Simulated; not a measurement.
# GaN (P6_3mc): Ga_N, q = −2

One charge state (−2) of a antisite in GaN (P6_3mc), run in a cell of 72 host atoms with 1 N taken out and 1 Ga put in.

Method: plane-wave PAW DFT, r2SCAN and HSE06; relaxation and single points of a defect supercell at fixed charge in a uniform background.

**1. The structure**

The cell holds 72 atoms: 37 Ga and 35 N. Cell: a = 9.549 Å, b = 9.549 Å, c = 10.367 Å, α = 90.0°, β = 90.0°, γ = 120.0°. It derives from GaN (space group P6_3mc). Nearest the centre at fractional (0.556, 0.444, 0.438): Ga35 at 0.00 Å, Ga58 at 1.95 Å, Ga26 at 1.95 Å, Ga34 at 1.95 Å, Ga33 at 1.95 Å, N60 at 3.18 Å, N28 at 3.18 Å, N64 at 3.18 Å. The cell carries charge −2.

Coordinates:

```xyz
72
Lattice="9.5493 0.0000 0.0000 -4.7746 8.2699 0.0000 0.0000 0.0000 10.3672" Properties=species:S:1:pos:R:3 pbc="T T T"
Ga    1.5915    0.9189    2.5871
Ga    0.0000    1.8377    5.1789
N     1.5915    0.9189    4.5403
N     0.0000    1.8377    1.9485
Ga    1.5915    0.9189    7.7707
Ga    0.0000    1.8377   10.3625
N     1.5915    0.9189    9.7239
N     0.0000    1.8377    7.1321
Ga    0.0000    3.6755    2.5871
Ga   -1.5916    4.5944    5.1789
N     0.0000    3.6755    4.5403
N    -1.5916    4.5944    1.9485
Ga    0.0000    3.6755    7.7707
Ga   -1.5916    4.5944   10.3625
N     0.0000    3.6755    9.7239
N    -1.5916    4.5944    7.1321
Ga   -1.5916    6.4322    2.5871
Ga   -3.1831    7.3510    5.1789
N    -1.5916    6.4322    4.5403
N    -3.1831    7.3510    1.9485
Ga   -1.5916    6.4322    7.7707
Ga   -3.1831    7.3510   10.3625
N    -1.5916    6.4322    9.7239
N    -3.1831    7.3510    7.1321
Ga    4.7747    0.9189    2.5871
Ga    3.1831    1.8377    5.1789
N     4.7747    0.9189    4.5403
N     3.1831    1.8377    1.9485
Ga    4.7747    0.9189    7.7707
Ga    3.1831    1.8377   10.3625
N     4.7747    0.9189    9.7239
N     3.1831    1.8377    7.1321
Ga    3.1832    3.6755    2.5871
Ga    1.5915    4.5944    5.1789
Ga    3.1832    3.6755    4.5403
N     1.5915    4.5944    1.9485
Ga    3.1832    3.6755    7.7707
Ga    1.5915    4.5944   10.3625
N     3.1832    3.6755    9.7239
N     1.5915    4.5944    7.1321
Ga    1.5916    6.4322    2.5871
Ga    0.0000    7.3510    5.1789
N     1.5916    6.4322    4.5403
N     0.0000    7.3510    1.9485
Ga    1.5916    6.4322    7.7707
Ga    0.0000    7.3510   10.3625
N     1.5916    6.4322    9.7239
N     0.0000    7.3510    7.1321
Ga    7.9577    0.9189    2.5871
Ga    6.3662    1.8377    5.1789
N     7.9577    0.9189    4.5403
N     6.3662    1.8377    1.9485
Ga    7.9577    0.9189    7.7707
Ga    6.3662    1.8377   10.3625
N     7.9577    0.9189    9.7239
N     6.3662    1.8377    7.1321
Ga    6.3662    3.6755    2.5871
Ga    4.7746    4.5944    5.1789
N     6.3662    3.6755    4.5403
N     4.7746    4.5944    1.9485
Ga    6.3662    3.6755    7.7707
Ga    4.7746    4.5944   10.3625
N     6.3662    3.6755    9.7239
N     4.7746    4.5944    7.1321
Ga    4.7746    6.4322    2.5871
Ga    3.1831    7.3510    5.1789
N     4.7746    6.4322    4.5403
N     3.1831    7.3510    1.9485
Ga    4.7746    6.4322    7.7707
Ga    3.1831    7.3510   10.3625
N     4.7746    6.4322    9.7239
N     3.1831    7.3510    7.1321
```

Screening for the image-charge correction: ε∞ = (5.84, 5.84, 6.02), ε0 = (10.10, 10.10, 11.18), computed on the host (DFPT, PBEsol).

The cell's shortest repeat is 9.5 Å.

**2. Relaxation, r2SCAN**

Each atom starts 0.05 Å or so off its site in a random direction: a symmetric start keeps its symmetry, and would miss off-centre moves and Jahn–Teller distortions. Forces are taken at one point at (¼, ¼, ¼). The cell holds 2 electrons more than the neutral one, with a uniform background that keeps it neutral on the whole.

Contents of qm2.relax/input.yaml:

```yaml
crystal:
  lattice:
    - [3.18308641, 0.0, 0.0]
    - [-1.5915432, 2.75663369, 0.0]
    - [0.0, 0.0, 5.18358056]
  atoms:
    - { symbol: Ga, position: [0.666667, 0.333333, 0.499108] }
    - { symbol: Ga, position: [0.333333, 0.666667, 0.999108] }
    - { symbol: "N", position: [0.666667, 0.333333, 0.875892] }
    - { symbol: "N", position: [0.333333, 0.666667, 0.375892] }
  supercell: [3, 3, 2]
  defects: [{ substitution: { at: 34, symbol: Ga } }]
total_charge: -2
basis:
  ecutwfc: 500
  xc_grid: 2
hamiltonian:
  xc: r2scan
kpoints:
  mp_grid: { grid: [1, 1, 1], shift: [0.25, 0.25, 0.25] }
scf:
  occupations: { method: fixed }
  max_iter: 100
output:
  forces: true
  charged_corrections:
    epsilon: [5.84, 5.84, 6.02]
    static_epsilon: [10.1, 10.1, 11.18]
    defect_position: [0.555556, 0.444444, 0.437946]
relax:
  f_tol: 0.02
  max_steps: 60
  random_displacement: { amplitude: 0.05, seed: 7074 }
checkpoint:
  write: "../qm2.relax.run"
  compress: false
  write_wavefunctions: true
  write_every: 100000
```

Run with:

```bash
dft run input.yaml --threads 32 --pin off --max-ram 84787MiB --backend cuda --events-out ev --progress --plain --runs-dir out --max-vram 78GiB
```

Numbers of over 12 decimals in the logs are rounded to 6 here.

The log of the run:

```text
[... repeated set-up lines and file paths are left out, and long positions are rounded to six places ...]
Engine: dft, aarch64-unknown-linux-gnu
Pseudopotentials: kind: paw
Pseudopotential: Ga, paw, valence charge 13, recommended cutoff 500 eV (meta_gga), Ga.paw
Pseudopotential: N, paw, valence charge 5, recommended cutoff 500 eV (meta_gga), N.paw
Functional definition: r2SCAN
  parameter k0 = 0.174
  parameter k1 = 0.065
  parameter a1 = 4.9479
  exchange = r2scan_x(k0 = k0, k1 = k1, a1 = a1)
  correlation = r2scan_c
[...]
Crystal: 72 atoms, lattice volume = 818.710 Å³
Basis set: ecut = 500 eV, 20899 PW (Γ), exchange–correlation on 144×144×160 points (8 copies of the dense FFT grid, shifted against one another)
Bands: 401, of which v1, the nominal top of the filled ones, is band 329 counted from 1 (328 counted from 0)
Symmetry: 1 space group operations
k-points: 1
Non-local potential: Ga, projectors of the file, l = 0: 2, l = 1: 2, l = 2: 3, l = 3: 1
Non-local potential: N, projectors of the file, l = 0: 2, l = 1: 2, l = 2: 1
PAW form: soft (Blöchl's): semilocal exchange-correlation on the pseudo side does not see the compensation charge
PAW frozen core: Ga, regenerated for the run's functional (the file was generated under x = pbe(κ = 0.804, μ = 0.219515), c = pbe(β = 0.066725))
PAW frozen core: N, regenerated for the run's functional (the file was generated under x = pbe(κ = 0.804, μ = 0.219515), c = pbe(β = 0.066725))
PAW one-centre angular grid: Ga, 590 points (default); XC on 160 Gauss nodes
PAW one-centre angular grid: N, 302 points (default); XC on 160 Gauss nodes
Initial density: superposition of atomic densities (neutral atoms scaled as one to the charged cell's electrons: chi_scale 0, normalization atom), corrected by the library's trained network
Initial wavefunctions: pseudopotential atomic-orbital guess
[...]
Functional: x = r2scan, c = r2scan; τ floored in thin density (d = 2e-4 eV/Å³)
SCF iter   1: F=—  HF=-153720.179378 eV  |Δ(HF+E_count)|=         —  Δρ=9.93e-3  dr2=2.23e0  dr2_τ=3.37e0  Hψ=1167
preconditioner: auto → Resta (q_TF=auto, 2.631 Å⁻¹)  ε∞=4.6  [insulator: Δε(μ)=2.868 eV  Ē_g=17.485 eV  n_scr=236 (ndim 8)  ℏωp=33.3 eV  f_vac=0.008  ε∞_Penn≈4.6]
SCF iter   2: F=—  HF=-153721.154078 eV  |Δ(HF+E_count)|=   9.75e-1  Δρ=6.75e-3  dr2=7.19e-1  dr2_τ=1.04e-2  Hψ=736
[...]
SCF iter   8: F=-153721.063293 eV  HF=-153721.063293 eV  |Δ(HF+E_count)|=   7.83e-6  Δρ=3.54e-5  dr2=7.69e-6  dr2_τ=1.85e-7  Hψ=1380
SCF 1 converged in 8 iterations: F = -153721.063293 eV  dr2 = 7.69e-6
  greatest PAW one-centre occupation: 0.995 electrons in one spin orbital (limit 2), on the Ga atom at site 57 (counted from 0), in its partial waves of l = 2
relax step   1: F+E_penalty+E_count = -153721.06329318 eV  Δ(F+E_penalty+E_count) = +0.000e0 eV  max|allowed force component| = 7.423e0 eV/Å  Δτ_max = 0.0000 Å  (8 SCF iters, dr2 threshold 1.00e-5 eV, accepted)
[... the SCF cycles and remarks between the steps are left out from here to the last step ...]
relax step   2: F+E_penalty+E_count = -153725.45462838 eV  Δ(F+E_penalty+E_count) = -4.391e0 eV  max|allowed force component| = 1.001e0 eV/Å  Δτ_max = 0.1918 Å  (7 SCF iters, dr2 threshold 1.00e-4 eV, accepted)
relax step   3: F+E_penalty+E_count = -153726.11509000 eV  Δ(F+E_penalty+E_count) = -6.605e-1 eV  max|allowed force component| = 4.652e-1 eV/Å  Δτ_max = 0.1079 Å  (6 SCF iters, dr2 threshold 6.26e-5 eV, accepted)
relax step   4: F+E_penalty+E_count = -153726.17324982 eV  Δ(F+E_penalty+E_count) = -5.816e-2 eV  max|allowed force component| = 2.296e-1 eV/Å  Δτ_max = 0.0449 Å  (6 SCF iters, dr2 threshold 1.35e-5 eV, accepted)
relax step   5: F+E_penalty+E_count = -153726.17931441 eV  Δ(F+E_penalty+E_count) = -6.065e-3 eV  max|allowed force component| = 3.643e-2 eV/Å  Δτ_max = 0.0303 Å  (5 SCF iters, dr2 threshold 1.14e-5 eV, accepted)
relax step   6: F+E_penalty+E_count = -153726.15507842 eV  Δ(F+E_penalty+E_count) = +2.424e-2 eV  max|allowed force component| = 1.183e-1 eV/Å  Δτ_max = 0.0399 Å  (8 SCF iters, rejected (line search))
relax step   7: F+E_penalty+E_count = -153726.18008385 eV  Δ(F+E_penalty+E_count) = -7.694e-4 eV  max|allowed force component| = 2.194e-2 eV/Å  Δτ_max = 0.0131 Å  (8 SCF iters, accepted)
[...]
SCF iter   1: F=—  HF=-153726.178168 eV  |Δ(HF+E_count)|=         —  Δρ=2.33e-4  dr2=1.98e-4  dr2_τ=9.44e-4  Hψ=913
[...]
SCF iter   6: F=-153726.180380 eV  HF=-153726.180380 eV  |Δ(HF+E_count)|=   6.40e-8  Δρ=1.98e-6  dr2=2.58e-8  dr2_τ=1.51e-9  Hψ=1226
SCF 8 converged in 6 iterations: F = -153726.180380 eV  dr2 = 2.58e-8
relax step   8: F+E_penalty+E_count = -153726.18037960 eV  Δ(F+E_penalty+E_count) = -2.957e-4 eV  max|allowed force component| = 2.688e-3 eV/Å  Δτ_max = 0.0044 Å  (6 SCF iters, accepted)
[...]
NSCF: frozen V_eff on 1 k-points
the band table was solved once a step of the walk had ended and its energy, with any forces and stress, was formed, with the checks that follow a solve (1904 applications of the Hamiltonian). They found nothing against the state; [...]
[...]
iter 1 solved again at ethr=4.08e-12 eV; its pass at ethr=3.10e-3 eV (dr2=2.68e-8 eV) is discarded
SCF iter   1: F=—  HF=-153726.180380 eV  |Δ(HF+E_count)|=         —  Δρ=1.98e-6  dr2=2.58e-8  dr2_τ=1.51e-9  Hψ=1445
[...]
SCF iter   2: F=-153726.180380 eV  HF=-153726.180380 eV  |Δ(HF+E_count)|=   1.48e-8  Δρ=6.82e-7  dr2=3.68e-9  dr2_τ=3.35e-10  Hψ=1117
SCF 9 converged in 2 iterations: F = -153726.180380 eV  dr2 = 3.68e-9
[...]
NSCF: frozen V_eff on 1 k-points
the band table was solved once a step of the walk had ended and its energy, with any forces and stress, was formed, with the checks that follow a solve (1477 applications of the Hamiltonian). They found nothing against the state; [...]
SCF converged after 2 iterations
Free energy (F): -153726.180380 eV
Harris-Foulkes:  -153726.180380 eV  (|F-HF|=4.07e-10)
Internal energy: -153726.180380 eV  (E = F + TS)
E sigma→0 (E₀):  -153726.180380 eV
Fermi energy:    11.726421 eV
--- Per-component energies (eV) ---
  E_band       = -445.320056
  E_kinetic    = 8938.062590
  E_local      = -71663.521729  (includes V_loc(G=0)·N_el)
  E_nonlocal   = 17523.278590
  E_hartree    = 33155.152412
  E_xc         = -4424.903862
  E_vxc        = -5200.277809  (∫ρ·V_xc dr)
  E_paw        = -78790.086197  (= ΣΔE_a)
  E_vpaw       = -16637.173921  (= ΣTr[D̂ρ^β])
  E_aug_tail   = -0.000900  (compensation charges beyond the density's cutoff)
  E_vtau       = 284.006804  (kinetic-family band-sum trace: ∫τ·v_τ [+ j·A + Jᵃ·Aᵃ] dr)
  E_ewald      = -58438.962938
  E_core_change = -25.198345  (= ΣΔE_core)
  E_smearing   = -0.000000  (= −TS)
  E_closure    = 0.000000  (closes the sum)
  E_deformation_potential = -36.623030  (in the stress; not in F)
  Σ components = -153726.180380   (vs F -153726.180380, Δ=0.00e0)
--- Forces (eV/Å), atoms counted from 1 ---
  atom   1  Ga     0.00080383     0.00012197     0.00034831
  atom   2  Ga     0.00109259     0.00065710    -0.00018503
  [... 4 atoms left out ...]
  [... 66 more lines of this table ...]
  max |Σ_I F_I| component: 2.28e-3 eV/Å
--- Charged-cell corrections in eV (Makov–Payne, q = -2.000 e, ε = [10.100, 10.100, 11.180]) ---
  F (periodic)     = -153726.180380  (uncorrected; the corrections below are reported, never added to it)
  E_corr1          = +0.839777  (monopole, q²α_M/2ε̄L, of the cell on which ε is isotropic)
  F Makov-Payne    = -153725.340602  (F + E_corr1; no measured alignment; for a localised charge, not one spread in a band: unchecked)
  no potential alignment in this run, which stands beside a crystal: run the host's input off dft write-host-input, and read the two finished runs by dft place-levels (neither reads a slab, a wire or a sheet, whose cell leaves a vacuum)
--- Band table (eV) ---
  k-point 0: bands = ["-7.0988", "-6.9123", "-6.8377", "-6.7682", "-6.6308", "-6.5288", "-6.4999", "-6.4765", "-6.4567", "-6.3903", [... rest cut ...]
--- Relaxed structure (8 steps of the walk, 7 accepted, 0 SCFs on fresh bases) ---
  F+E_penalty+E_count = -153726.18037960 eV   max|allowed force component| = 2.688e-3 eV/Å
  atoms:
    - { symbol: Ga, position: [0.226295, 0.112602, 0.251078] }
    - { symbol: Ga, position: [0.114054, 0.223601, 0.498095] }
    [... 4 atoms left out ...]
  [... 66 more lines of this table ...]
```

Wall time 7.6 s (1 × NVIDIA GB200 with 32 threads of Arm Neoverse V2, shared host); peak memory 1.8 GiB.

Step by step:

```csv
step,energy less that of the first step (eV),largest force component (eV/Å)
1,0.0000,7.4231
2,-4.3913,1.0006
3,-5.0518,0.4652
4,-5.1100,0.2296
5,-5.1160,0.0364
6,-5.0918,0.1183
7,-5.1168,0.0219
8,-5.1171,0.0027
```

Relaxation step 6 was tried and not accepted.

The atoms that moved most (Å, from the sites as typed, ahead of the random displacement, the mean shift of all atoms taken out):

```csv
atom,dx,dy,dz,length
Ga33,0.010,-0.003,-0.271,0.271
Ga34,-0.158,0.091,0.094,0.205
Ga26,0.004,-0.164,0.097,0.190
Ga58,0.143,0.077,0.093,0.187
N60,0.074,0.037,-0.155,0.175
N28,0.005,-0.080,-0.153,0.173
N36,-0.060,0.036,-0.151,0.167
N32,0.003,-0.087,0.122,0.150
```

The largest force component ends at 0.0027 eV/Å, within the tolerance of 0.02 eV/Å. The energy fell by 5.12 eV, counted from the randomly displaced start.

Neighbours of Ga35 at the end:

```csv
atom,distance (Å)
Ga34,2.154
Ga26,2.156
Ga58,2.157
Ga33,2.171
Ga37,3.151
N3,3.257
N11,3.260
N67,3.260
N43,3.262
N27,3.274
N59,3.276
N36,3.289
N28,3.308
N60,3.313
```

**3. Levels and charges at this geometry**

Defect states can disperse in a cell of this size, so the energy is taken again at a 2×2×2 shifted mesh, on the relaxed structure. This run also reports how far each state near the gap is spread.

The sampling is now a 2×2×2 shifted mesh.

Contents of qm2.semi/input.yaml:

```yaml
crystal:
  checkpoint: "../qm2.relax.run"
  host: checkpoint
total_charge: -2
basis:
  ecutwfc: 500
  xc_grid: 2
hamiltonian:
  xc: r2scan
kpoints:
  mp_grid: { grid: [2, 2, 2], shift: [0.5, 0.5, 0.5] }
scf:
  occupations: { method: fixed }
  max_iter: 100
output:
  forces: true
  charged_corrections:
    epsilon: [5.84, 5.84, 6.02]
    static_epsilon: [10.1, 10.1, 11.18]
    defect_position: [0.555556, 0.444444, 0.437946]
  eigenvalues: true
  eigenstates: { localisation: true }
checkpoint:
  read: "../qm2.relax.run"
  write: "../qm2.semi.run"
  compress: false
  write_wavefunctions: false
  write_every: 100000
```

The log of the run:

```text
[...]
crystal.checkpoint: the structure is that of <dir>, a `relax` run, at its step 8: its result, under r2scan at a charge of -2 e; 72 atoms read, 0 with a starting moment; crystal.structure_sha256 for this input is
[...]
device memory: the entry about to start is reckoned to put 14.8 GiB on a device that reports 165.2 GiB free (of which the cap on the GPU budget leaves the run 78.0 GiB)
GPU FFT provider: cuFFT
GPU libraries: cuBLAS 13.8.1, cuFFT 12.4.0, cuSOLVER 12.3.2
GPU matrix products: emulated (plane waves: as basis.precision tells), large ones in fixed point in workspaces of 1.00 GiB
Crystal: 72 atoms, lattice volume = 818.710 Å³
Basis set: ecut = 500 eV, 20899 PW (Γ), exchange–correlation on 144×144×160 points (8 copies of the dense FFT grid, shifted against one another)
Bands: 401, of which v1, the nominal top of the filled ones, is band 329 counted from 1 (328 counted from 0)
Symmetry: 1 space group operations
[...]
k-points: 4 of 8 (time reversal used)
[...]
Stability of the state it starts from, as read at its close in the unpolarized treatment: not read negative (Ritz values of 1 − χ₀K, real part plus size of imaginary part, from 1.1 to 1.3, by its mixing steps under no symmetry)
[...]
GPU buffer pool allocated for 414720 grid points (all kernels)
GPU transforms: local potential: pruned to the plane-wave sphere, on 72×72×75; band sums: pruned to the plane-wave sphere, on 72×72×80
[...]
SCF iter   7: F=-153724.467211 eV  HF=-153724.467211 eV  |Δ(HF+E_count)|=   1.58e-7  Δρ=4.02e-6  dr2=9.62e-8  dr2_τ=4.60e-9  Hψ=8650
SCF 1 converged in 7 iterations: F = -153724.467211 eV  dr2 = 9.62e-8
[...]
SCF converged after 7 iterations
Free energy (F): -153724.467211 eV
[...]
Internal energy: -153724.467211 eV  (E = F + TS)
E sigma→0 (E₀):  -153724.467211 eV
Fermi energy:    11.981012 eV
[...]
--- Forces (eV/Å), atoms counted from 1 ---
  atom   1  Ga    -0.01503305    -0.01993483    -0.01858086
  atom   2  Ga    -0.02027821    -0.00253187     0.00992820
  atom   3  N     -0.03218731    -0.09950370    -0.01268240
  [... 3 atoms left out ...]
  [... 66 more lines of this table ...]
  max |Σ_I F_I| component: 2.40e-3 eV/Å
[...]
F Makov-Payne    = n/a  (the rows are of the electrons' constant alone; dft place-levels tells what screens the charge)
[...]
--- Band table (eV) ---
[...]
```

It took 3.5 s on 1 × NVIDIA GB200 with 32 threads; peak memory 1.8 GiB.

The column dr2 measures how far the density is from self-consistency, as an energy; F and HF (Harris–Foulkes) agree once it is small.

Under r2SCAN at a 2×2×2 shifted mesh the largest force component on this structure is 0.10 eV/Å.

From eigenstates.tsv, first k-point; energies on the run's zero. The participation number counts the atoms that a state is spread over, of 72; bands count from 0.

| spin | band | energy (eV) | occupation | participation | largest share on | share |
| --- | --- | --- | --- | --- | --- | --- |
| both | 323 | 9.021 | 2.00 | 39.4 | N39 | 0.07 |
| both | 324 | 9.179 | 2.00 | 45.6 | N39 | 0.04 |
| both | 325 | 9.232 | 2.00 | 42.1 | N52 | 0.04 |
| both | 326 | 11.334 | 2.00 | 8.8 | Ga35 | 0.26 |
| both | 327 | 11.436 | 2.00 | 8.4 | Ga35 | 0.27 |
| both | 328 | 11.727 | 2.00 | 8.2 | Ga35 | 0.27 |
| both | 329 | 13.571 | 0.00 | 68.6 | N24 | 0.02 |
| both | 330 | 14.291 | 0.00 | 59.2 | N55 | 0.03 |
| both | 331 | 14.328 | 0.00 | 61.2 | N39 | 0.03 |
| both | 332 | 14.501 | 0.00 | 68.0 | Ga53 | 0.02 |
| both | 333 | 14.566 | 0.00 | 63.9 | Ga5 | 0.03 |

Under r2SCAN at the first k-point of a 2×2×2 shifted mesh, the highest filled state is spread over 8 of 72 atoms, and the lowest empty one, 1.84 eV above it, is spread over 69 of 72 atoms.

[end of part 1 of 2]

[Logs are printed without paths, hosts, clocks, repeated set-up lines and the standing remarks that a program may print on its own settings, such as how far it seeks lower states.]

[Hosts, paths, dates, database ids (printed as entryN), source tags and the programs' standing remarks are cut or masked in the printed files.]

[A defect's name tells the site on which it was built; relaxed atoms can leave that site.]

[For some hosts the program warned that the k-mesh of the response run may be too coarse for force constants and the static dielectric constant; such warnings are not shown here.]
